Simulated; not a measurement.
## NaFeN (P6_3mc): G0W0 levels on several kinds of atomic data

Wanted: the error that frozen cores and pseudisation leave in GW for NaFeN (P6_3mc).

Program: an electronic-structure code. Level of theory: G0W0 on PBE, plane waves, several kinds of atomic data. Results are calculated unless marked as measured.

In doubt: one-shot GW on d or f shells is unsure, so the values of those runs are not to be relied on.

## Step 1: Starting point

It takes space group P6_3mc (No. 186, hexagonal). Conventional cell: a = 2.979 Å, b = 2.979 Å, c = 9.678 Å, α = 90.00°, β = 90.00°, γ = 120.00°. Nearest to Na lie 4 N at 2.55 to 2.95 Å and 3 Fe at 2.91 Å and 6 Na at 2.98 Å. Nearest to Fe lie 3 N at 1.78 Å. Nearest to N lie 3 Fe at 1.78 Å and 4 Na at 2.55 to 2.95 Å. Farther neighbours and most contacts between anions are not listed.

The cell and positions are those that the Materials Project relaxed with its own functionals (PBE, PBE+U or r2SCAN), kept fixed.

## Step 2: PAW set soft_1 data

Now the one-shot GW correction: screening in the RPA, then the self-energy of the levels asked for. This step takes PAW set soft_1 files.

This step: G0W0 on PBE, plane waves, PAW; PAW set soft_1.

Input file input.yaml:

```yaml
crystal:
  lattice:
    - [2.9791986867, 0.0, 0.0]
    - [-1.4895993434, 2.5800617456, 0.0]
    - [0.0, 0.0, 9.67759076]
  atoms:
    - { symbol: Na, position: [0.66666667, 0.33333333, 0.76069016] }
    - { symbol: Na, position: [0.33333333, 0.66666667, 0.26069016] }
    - { symbol: Fe, position: [0.0, 0.0, 0.51816637] }
    - { symbol: Fe, position: [0.0, 0.0, 0.01816637] }
    - { symbol: "N", position: [0.33333333, 0.66666667, 0.56578347] }
    - { symbol: "N", position: [0.66666667, 0.33333333, 0.06578347] }
kpoints:
  mp_grid: { grid: [6, 6, 2] }
hamiltonian:
  xc: pbe
  pseudopotentials: { kind: paw, paw: { folder: soft_1 } }
scf:
  occupations: { method: fixed }
gw:
  n_empty_bands: 310
  ecut_chi: 150.0
  qp_bands: [v6, c3]
  qp_kpoints: [[0, 0, 0]]
  screening: { model: contour_deformation }
```

On the command line:

```
$ dft run input.yaml --threads 2 --pin off --max-ram 92160MiB --backend cuda --events-out ev --progress --plain --runs-dir out --devices 1 --max-vram 13GiB
```

Numbers of over 12 decimals in the logs are rounded to 6 here.

Log:

```text
GPUs: using 1 of 1 available (devices: 1).
Engine: dft, x86_64-unknown-linux-gnu
Pseudopotentials: kind: paw
Pseudopotential: Na, paw, valence charge 9, recommended cutoff 420 eV (normal), soft_1/Na.paw
Pseudopotential: Fe, paw, valence charge 16, recommended cutoff 420 eV (normal), soft_1/Fe.paw
Pseudopotential: N, paw, valence charge 5, recommended cutoff 420 eV (normal), soft_1/N.paw
Functional definition: PBE
  parameter kappa = 0.804
  parameter beta = 0.066725
  exchange = pbe_x(kappa = kappa, mu = beta*pi^2/3)
  correlation = pbe_c(beta = beta)
device memory: the entry about to start is reckoned to put 1.0 GiB on a device that reports 47.2 GiB free (of which the cap on the GPU budget leaves the run 13.0 GiB)
GPU FFT provider: cuFFT
GPU libraries: cuBLAS 13.8.2, cuFFT 12.4.0, cuSOLVER 12.3.4
Crystal: 6 atoms, lattice volume = 74.387 Å³
Basis set: ecut = 420 eV, 1401 PW (Γ)
Bands: 36, of which v1, the nominal top of the filled ones, is band 30 counted from 1 (29 counted from 0)
Symmetry: 12 space group operations
Space group: P63mc (ITA 186), of the structure as read, at distance tolerance 4.2e-5 Å
k-points: 14 of 72
Non-local potential: Na, projectors of the file, l = 0: 3, l = 1: 2, l = 2: 1
Non-local potential: Fe, projectors of the file, l = 0: 3, l = 1: 2, l = 2: 3, l = 3: 1
Non-local potential: N, projectors of the file, l = 0: 2, l = 1: 2, l = 2: 1
PAW form: soft (Blöchl's): semilocal exchange-correlation on the pseudo side does not see the compensation charge
PAW one-centre angular grid: Na, 110 points (default); XC on 64 Gauss nodes
PAW one-centre angular grid: Fe, 590 points (default); XC on 64 Gauss nodes
PAW one-centre angular grid: N, 110 points (default); XC on 64 Gauss nodes
Initial density: superposition of atomic densities (chi_scale 0.1, normalization cell, long waves kept (reshape's long-wave potential 0.09 eV rms))
Initial wavefunctions: pseudopotential atomic-orbital guess
GPU buffer pool allocated for 28800 grid points (all kernels)
GPU transforms: local potential and band sums: pruned to the plane-wave sphere, on 20×20×72
Functional: x = pbe(κ = 0.804, μ = 0.219515), c = pbe(β = 0.066725)
SCF iter   1: F=—  HF=-12703.154675 eV  |F-HF|=—  |Δ(HF+E_count)|=         —  Δρ=8.00e-2  dr2=2.84e0  ethr=3.10e-3  ⟨swp⟩=4.0  Hψ=1466  notcnv=0  defer=27
preconditioner: auto → Resta (q_TF=auto, 2.632 Å⁻¹)  ε∞=5.1  [insulator: Δε(μ)=0.298 eV  Ē_g=13.390 eV  n_scr=26 (ndim 8)  ℏωp=27.2 eV  f_vac=0.000  ε∞_Penn≈5.1]
SCF iter   2: F=—  HF=-12702.767542 eV  |F-HF|=—  |Δ(HF+E_count)|=   3.87e-1  Δρ=7.51e-2  dr2=3.34e0  ethr=3.10e-3  ⟨swp⟩=2.6  Hψ=964  notcnv=0  defer=40
SCF iter   3: F=—  HF=-12702.459567 eV  |F-HF|=—  |Δ(HF+E_count)|=   3.08e-1  Δρ=3.94e-2  dr2=9.50e-1  ethr=3.10e-3  ⟨swp⟩=2.9  Hψ=919  notcnv=0  defer=36
SCF iter   4: F=—  HF=-12702.330346 eV  |F-HF|=—  |Δ(HF+E_count)|=   1.29e-1  Δρ=1.68e-2  dr2=1.72e-1  ethr=1.58e-3  ⟨swp⟩=2.0  Hψ=599  notcnv=0  defer=55
SCF iter   5: F=—  HF=-12702.304445 eV  |F-HF|=—  |Δ(HF+E_count)|=   2.59e-2  Δρ=5.04e-3  dr2=1.80e-2  ethr=2.87e-4  ⟨swp⟩=2.4  Hψ=691  notcnv=0  defer=56
SCF iter   6: F=—  HF=-12702.302903 eV  |F-HF|=—  |Δ(HF+E_count)|=   1.54e-3  Δρ=7.18e-4  dr2=4.13e-4  ethr=3.00e-5  ⟨swp⟩=2.2  Hψ=679  notcnv=0  defer=56
SCF iter   7: F=—  HF=-12702.303047 eV  |F-HF|=—  |Δ(HF+E_count)|=   1.44e-4  Δρ=2.32e-4  dr2=3.66e-5  ethr=6.88e-7  ⟨swp⟩=2.2  Hψ=693  notcnv=0  defer=53
SCF iter   8: F=—  HF=-12702.303056 eV  |F-HF|=—  |Δ(HF+E_count)|=   8.21e-6  Δρ=5.14e-5  dr2=2.58e-6  ethr=6.11e-8  ⟨swp⟩=2.0  Hψ=646  notcnv=0  defer=28
SCF iter   9: F=—  HF=-12702.303056 eV  |F-HF|=—  |Δ(HF+E_count)|=   4.08e-7  Δρ=9.90e-6  dr2=1.16e-7  ethr=4.29e-9  ⟨swp⟩=2.0  Hψ=667  notcnv=0  defer=28
SCF iter  10: F=-12702.303056 eV  HF=-12702.303056 eV  |F-HF|=4.63e-8  |Δ(HF+E_count)|=   3.28e-8  Δρ=8.97e-6  dr2=4.89e-8  ethr=1.67e-10  ⟨swp⟩=7.9  Hψ=1528  notcnv=0
SCF 1 converged in 10 iterations: F = -12702.303056 eV  dr2 = 4.89e-8
[...]
device memory: the entry about to start is reckoned to put 1.4 GiB on a device that reports 47.0 GiB free (of which the cap on the GPU budget leaves the run 13.0 GiB)
NSCF: frozen V_eff on 14 k-points
[...]
device memory: the entry about to start is reckoned to put 3.5 GiB on a device that reports 47.1 GiB free (of which the cap on the GPU budget leaves the run 13.0 GiB)
NSCF: frozen V_eff on 14 k-points
G₀W₀ screening: q 1/14
[... further progress lines ...]
SCF converged after 10 iterations
Free energy (F): -12702.303056 eV
Harris-Foulkes:  -12702.303056 eV  (|F-HF|=4.63e-8)
Internal energy: -12702.303056 eV  (E = F + TS)
E sigma→0 (E₀):  -12702.303056 eV
Fermi energy:    9.924069 eV
--- Per-component energies (eV) ---
  E_band       = -1022.466327
  E_kinetic    = 1150.958735
  E_local      = -9126.428503  (includes V_loc(G=0)·N_el)
  E_nonlocal   = 1205.860807
  E_hartree    = 3582.342764
  E_xc         = -415.101898
  E_vxc        = -531.347842  (∫ρ·V_xc dr)
  E_paw        = -3604.444556  (= ΣΔE_a)
  E_vpaw       = -886.175035  (= ΣTr[D̂ρ^β])
  E_aug_tail   = -0.000395  (compensation charges beyond the density's cutoff)
  E_ewald      = -5495.490010
  E_smearing   = -0.000000  (= −TS)
  E_closure    = 0.000000  (closes the sum)
  Σ components = -12702.303056   (vs F -12702.303056, Δ=0.00e0)
--- Band table (eV; the first three rows and the last of 14) ---
  k-point 0: bands = [... 26 lower, 9.2915, 9.2915, 9.2960, 9.2960, 11.7577, 12.4722, 14.0567, 14.0567, ... 2 higher]
  k-point 1: bands = [... 26 lower, 9.2938, 9.2938, 9.2938, 9.2938, 12.0136, 12.0136, 14.0659, 14.0659, ... 2 higher]
  k-point 2: bands = [... 26 lower, 9.2290, 9.2322, 9.2779, 9.5448, 11.8944, 12.3510, 12.9117, 13.1810, ... 2 higher]
  k-point 13: bands = [... 26 lower, 9.0497, 9.0497, 9.5778, 9.5778, 10.2607, 10.2607, 11.2590, 11.2590, ... 2 higher]
--- G₀W₀: contour deformation, 8 samples at zero and on the imaginary axis and 2 off it, 72 q-points, 310 empty bands' worth ---
  eigenvalues of the whole cell's RPA ε∞ on this k-mesh (on a slab, of 1 + 4πα/V) = 6.0390, 33.6036, 33.6036; static W/v taken at q = 0 is 0.027234
  bands read: the sum over 340 bands ends inside a degenerate multiplet in 2 slots, whose members it reads at an even weight; the widest, k=1: bands 339 to 342 (counted from 1) at 2/4 each
  `?` marks the rows in doubt; gw_qp.tsv's column doubts and the gw_qp event give each row's grounds
    ik  band        ε_KS         Σx   Σc(E_QP)       V_xc       Z   E_QP_lin       E_QP  E_QP is
     0    25      7.2951   -16.4060     3.2850   -13.0965  0.6295     7.2706     7.2707  root
     0    26      8.1609   -23.5910     4.1832   -19.6932  0.5736     8.4405     8.4463  root ?
     0    27      9.2915   -34.4536     4.8456   -30.2924  0.5672     9.9464     9.9759  root ?
     0    28      9.2915   -34.4536     4.8456   -30.2924  0.5672     9.9464     9.9759  root ?
     0    29      9.2960   -34.4780     4.8468   -30.3167  0.5679     9.9529     9.9816  root ?
     0    30      9.2960   -34.4780     4.8468   -30.3167  0.5679     9.9529     9.9816  root ?
     0    31     11.7577   -21.8950    -2.9864   -25.4701  0.6474    12.3804    12.3464  root
     0    32     12.4722   -13.2982    -4.2137   -17.7984  0.6584    12.7626    12.7587  root
     0    33     14.0567   -21.0621    -6.5996   -28.1141  0.6041    14.5165    14.5090  root
```

Wall time 22 s (1 × NVIDIA H100 80GB HBM3 (shared by 6 runs) with 2 threads of AMD EPYC 7R13 (Zen 3), shared host); peak memory 1.3 GiB.

This step gave:

- bands summed: 340
- RPA ε∞ on this mesh (eigenvalues): 6.039, 33.60, 33.60
- plane waves in the screening matrix: 289
- q-points in the mesh: 72
- least direct G0W0 gap on the computed points: 2.365 eV

## Step 3: Hard PAW data

This step: G0W0 on PBE, plane waves, PAW.

Edit input.yaml of step 2 so:

```diff
@@ -16,3 +16,3 @@
   xc: pbe
-  pseudopotentials: { kind: paw, paw: { folder: soft_1 } }
+  pseudopotentials: { kind: paw, source: dft }
 scf:
```

Log:

```text
GPUs: using 1 of 1 available (devices: 1).
[...]
GPU FFT provider: cuFFT
GPU libraries: cuBLAS 13.8.2, cuFFT 12.4.0, cuSOLVER 12.3.4
Crystal: 6 atoms, lattice volume = 74.387 Å³
Basis set: ecut = 870 eV, 4313 PW (Γ)
Bands: 36, of which v1, the nominal top of the filled ones, is band 30 counted from 1 (29 counted from 0)
[... 1 set-up line left out ...]
[...]
k-points: 14 of 72
[...]
GPU buffer pool allocated for 139968 grid points (all kernels)
[...]
SCF iter   1: F=—  HF=-12708.002559 eV  |F-HF|=—  |Δ(HF+E_count)|=         —  Δρ=9.22e-2  dr2=3.61e0  ethr=3.10e-3  ⟨swp⟩=4.0  Hψ=1476  notcnv=0  defer=33
[...]
SCF iter  10: F=-12707.067860 eV  HF=-12707.067860 eV  |F-HF|=1.75e-8  |Δ(HF+E_count)|=   2.85e-8  Δρ=7.63e-6  dr2=2.97e-8  ethr=1.67e-10  ⟨swp⟩=7.2  Hψ=1441  notcnv=0
SCF 1 converged in 10 iterations: F = -12707.067860 eV  dr2 = 2.97e-8
[...]
NSCF: frozen V_eff on 14 k-points
[...]
G₀W₀ screening: q 1/14
[... further progress lines ...]
SCF converged after 10 iterations
Free energy (F): -12707.067860 eV
[...]
Internal energy: -12707.067860 eV  (E = F + TS)
E sigma→0 (E₀):  -12707.067860 eV
Fermi energy:    9.965890 eV
[...]
--- Band table (eV; the first three rows and the last of 14) ---
  k-point 0: bands = [... 26 lower, 9.3310, 9.3310, 9.3356, 9.3356, 11.7933, 12.5135, 14.0950, 14.0950, ... 2 higher]
  k-point 1: bands = [... 26 lower, 9.3333, 9.3333, 9.3333, 9.3333, 12.0514, 12.0514, 14.1043, 14.1043, ... 2 higher]
  k-point 2: bands = [... 26 lower, 9.2693, 9.2724, 9.3178, 9.5853, 11.9311, 12.3919, 12.9521, 13.2230, ... 2 higher]
  k-point 13: bands = [... 26 lower, 9.0872, 9.0872, 9.6191, 9.6191, 10.3039, 10.3039, 11.3074, 11.3074, ... 2 higher]
[...]
0    25      7.3382   -16.4044     3.2624   -13.0973  0.6304     7.2933     7.2934  root
     0    26      8.2021   -23.6108     4.1562   -19.7091  0.5747     8.4518     8.4567  root ?
     0    27      9.3310   -34.4565     4.7979   -30.2851  0.5673     9.9321     9.9576  root ?
     0    28      9.3310   -34.4565     4.7979   -30.2851  0.5673     9.9321     9.9576  root ?
     0    29      9.3356   -34.4809     4.7990   -30.3094  0.5680     9.9384     9.9632  root ?
     0    30      9.3356   -34.4809     4.7990   -30.3094  0.5680     9.9384     9.9632  root ?
     0    31     11.7933   -21.8903    -3.0183   -25.4525  0.6480    12.3606    12.3372  root
     0    32     12.5135   -13.3062    -4.2437   -17.8027  0.6587    12.7691    12.7663  root
     0    33     14.0950   -21.0551    -6.6485   -28.1008  0.6034    14.4983    14.4921  root
```

The job ended after 27 s (1 × NVIDIA H100 80GB HBM3 (shared by 6 runs) with 2 threads; peak memory 1.6 GiB).

Numbers from this step:

* bands summed: 340
* RPA ε∞ on this mesh (eigenvalues): 6.052, 33.45, 33.45
* plane waves in the screening matrix: 289
* q-points in the mesh: 72
* least direct G0W0 gap on the computed points: 2.374 eV

## Step 4: Norm-conserving data

This step: G0W0 on PBE, plane waves, norm-conserving pseudopotentials.

Edit input.yaml of step 3 so:

```diff
@@ -16,3 +16,3 @@
   xc: pbe
-  pseudopotentials: { kind: paw, source: dft }
+  pseudopotentials: { kind: nc }
 scf:
```

Log:

```text
GPUs: using 1 of 1 available (devices: 1).
[...]
GPU FFT provider: cuFFT
GPU libraries: cuBLAS 13.8.2, cuFFT 12.4.0, cuSOLVER 12.3.4
Crystal: 6 atoms, lattice volume = 74.387 Å³
Basis set: ecut = 1240 eV, 7393 PW (Γ)
Bands: 36, of which v1, the nominal top of the filled ones, is band 30 counted from 1 (29 counted from 0)
[... 1 set-up line left out ...]
[...]
k-points: 14 of 72
[...]
0    29      9.3616   -34.4059     4.7585   -30.2926  0.5644     9.9783    10.0068  root ?
     0    30      9.3616   -34.4059     4.7585   -30.2926  0.5644     9.9783    10.0068  root ?
     0    31     11.8093   -21.9184    -3.0345   -25.4925  0.6444    12.3842    12.3489  root
     0    32     12.5247   -13.3422    -4.2403   -17.8361  0.6580    12.7811    12.7783  root
     0    33     14.0710   -21.1108    -6.5870   -28.1011  0.5990    14.4802    14.4743  root ?
[key lines of the parts left out:]
SCF converged after 10 iterations
Free energy (F): -10155.042033 eV
Fermi energy:    9.975803 eV
```

It took 42 s on 1 × NVIDIA H100 80GB HBM3 (shared by 6 runs) with 2 threads; peak memory 1.8 GiB; 60 s of CPU time.

Numbers from this step:

* bands summed: 340
* RPA ε∞ on this mesh (eigenvalues): 6.104, 36.39, 36.39
* plane waves in the screening matrix: 289
* least direct G0W0 gap on the computed points: 2.342 eV

## Step 5: All-electron data

This step: G0W0 on PBE, plane waves, all-electron datasets made for the crystal.

Edit input.yaml of step 4 so:

```diff
@@ -16,3 +16,3 @@
   xc: pbe
-  pseudopotentials: { kind: nc }
+  pseudopotentials: { kind: all_electron }
 scf:
```

Log:

```text
GPUs: using 1 of 1 available (devices: 1).
[...]
GPU FFT provider: cuFFT
GPU libraries: cuBLAS 13.8.2, cuFFT 12.4.0, cuSOLVER 12.3.4
Crystal: 6 atoms, lattice volume = 74.387 Å³
Basis set: ecut = 2805 eV, 25073 PW (Γ), exchange–correlation on 108×108×360 points (8 copies of the dense FFT grid, shifted against one another)
Bands: 53, of which v1, the nominal top of the filled ones, is band 44 counted from 1 (43 counted from 0)
[...]
0    43     10.0174   -34.4846     4.8039   -30.3151  0.5688    10.6275    10.6518  root ?
     0    44     10.0174   -34.4846     4.8039   -30.3151  0.5688    10.6275    10.6518  root ?
     0    45     12.4730   -21.8870    -3.0170   -25.4526  0.6475    13.0473    13.0215  root
     0    46     13.1955   -13.3047    -4.2456   -17.8034  0.6576    13.4511    13.4485  root
     0    47     14.7830   -21.0482    -6.6520   -28.1100  0.5944    15.1945    15.1928  root ?
[key lines of the parts left out:]
SCF converged after 10 iterations
Free energy (F): -81089.108897 eV
Fermi energy:    10.649329 eV
```

The job ended after 93 s (1 × NVIDIA H100 80GB HBM3 (shared by 6 runs) with 2 threads; peak memory 3.9 GiB).

This step gave:

* bands summed: 354
* RPA ε∞ on this mesh (eigenvalues): 6.050, 33.28, 33.28
* plane waves in the screening matrix: 289
* least direct G0W0 gap on the computed points: 2.370 eV

## Step 6: The levels at Γ

PBE levels at Γ, in eV from the top filled level at Γ, which need not be the valence top:

| band | PAW set soft_1 | hard PAW | norm-conserving | all-electron |
| --- | --- | --- | --- | --- |
| v6 | -2.001 | -1.997 | -2.012 | -1.997 |
| v5 | -1.135 | -1.133 | -1.143 | -1.135 |
| v4 | -0.005 | -0.005 | -0.004 | -0.005 |
| v3 | -0.005 | -0.005 | -0.004 | -0.005 |
| v2 | 0.000 | 0.000 | 0.000 | 0.000 |
| v1 | 0.000 | 0.000 | 0.000 | 0.000 |
| c1 | 2.462 | 2.458 | 2.448 | 2.456 |
| c2 | 3.176 | 3.178 | 3.163 | 3.178 |
| c3 | 4.761 | 4.759 | 4.709 | 4.766 |

G0W0 levels at Γ, in eV from the top filled level at Γ, which need not be the valence top:

| band | PAW set soft_1 | hard PAW | norm-conserving | all-electron |
| --- | --- | --- | --- | --- |
| v6 | -2.711 | -2.670 | -2.697 | -2.669 |
| v5 | -1.535 | -1.507 | -1.525 | -1.513 |
| v4 | -0.006 | -0.006 | -0.006 | -0.006 |
| v3 | -0.006 | -0.006 | -0.006 | -0.006 |
| v2 | 0.000 | 0.000 | 0.000 | 0.000 |
| v1 | 0.000 | 0.000 | 0.000 | 0.000 |
| c1 | 2.365 | 2.374 | 2.342 | 2.370 |
| c2 | 2.777 | 2.803 | 2.771 | 2.797 |
| c3 | 4.527 | 4.529 | 4.467 | 4.541 |

Times are wall times on 1 × NVIDIA H100 80GB HBM3 (shared by 6 runs) with 2 threads of AMD EPYC 7R13 (Zen 3), shared host, good to a factor of about two.

| data | cutoff (eV) | plane waves | electrons | time | host memory (GiB) |
| --- | --- | --- | --- | --- | --- |
| PAW set soft_1 | 420 | 1401 | 60.0 | 22 s | 1.3 |
| hard PAW | 870 | 4313 | 60.0 | 27 s | 1.6 |
| norm-conserving | 1240 | 7393 | 60.0 | 42 s | 1.8 |
| all-electron | 2805 | 25073 | 88.0 | 93 s | 3.9 |

## Step 7: What came out

* PAW set soft_1: direct gap at Γ 2.36 eV (start 2.46 eV)
* hard PAW: direct gap at Γ 2.37 eV (start 2.46 eV)
* norm-conserving: direct gap at Γ 2.34 eV (start 2.45 eV)
* all-electron: direct gap at Γ 2.37 eV (start 2.46 eV)
* settings: 6×6×2 mesh, 310 empty bands, screening to 150 eV

**Reading.** Against the all-electron run, the direct G0W0 gap at Γ differs by −0.005 eV (PAW set soft_1), +0.004 eV (hard PAW) and −0.03 eV (norm-conserving), and the starting gap by +0.01, +0.002 and −0.01 eV. The largest difference in any level is −0.07 eV, for c3 on norm-conserving data. All runs share mesh, empty bands and screening cutoff, which are modest; harder data converge more slowly in bands, so part of the differences is basis error. The runs have no spin polarisation. For a closed low-spin shell that is the natural state; where a d or f shell is open it is a constraint, and the gap is then not the crystal's own. With d states at the gap, one-shot GW leans hard on its start.

[Paths, hosts, dates, memory and timing lines, banners, echoed tables and standing remarks are left out of the program output.]

[Logs are printed without paths, hosts, clocks, repeated set-up lines and the standing remarks that a program may print on its own settings, such as how far it seeks lower states.]

[Runs of the session that timed out or met a known fault of the program may be left out.]

[Cells called generated may have been cut or substituted from an entry of the Crystallography Open Database or the Materials Project.]

[Hosts, paths, dates, database ids (printed as entryN), source tags and the programs' standing remarks are cut or masked in the printed files.]
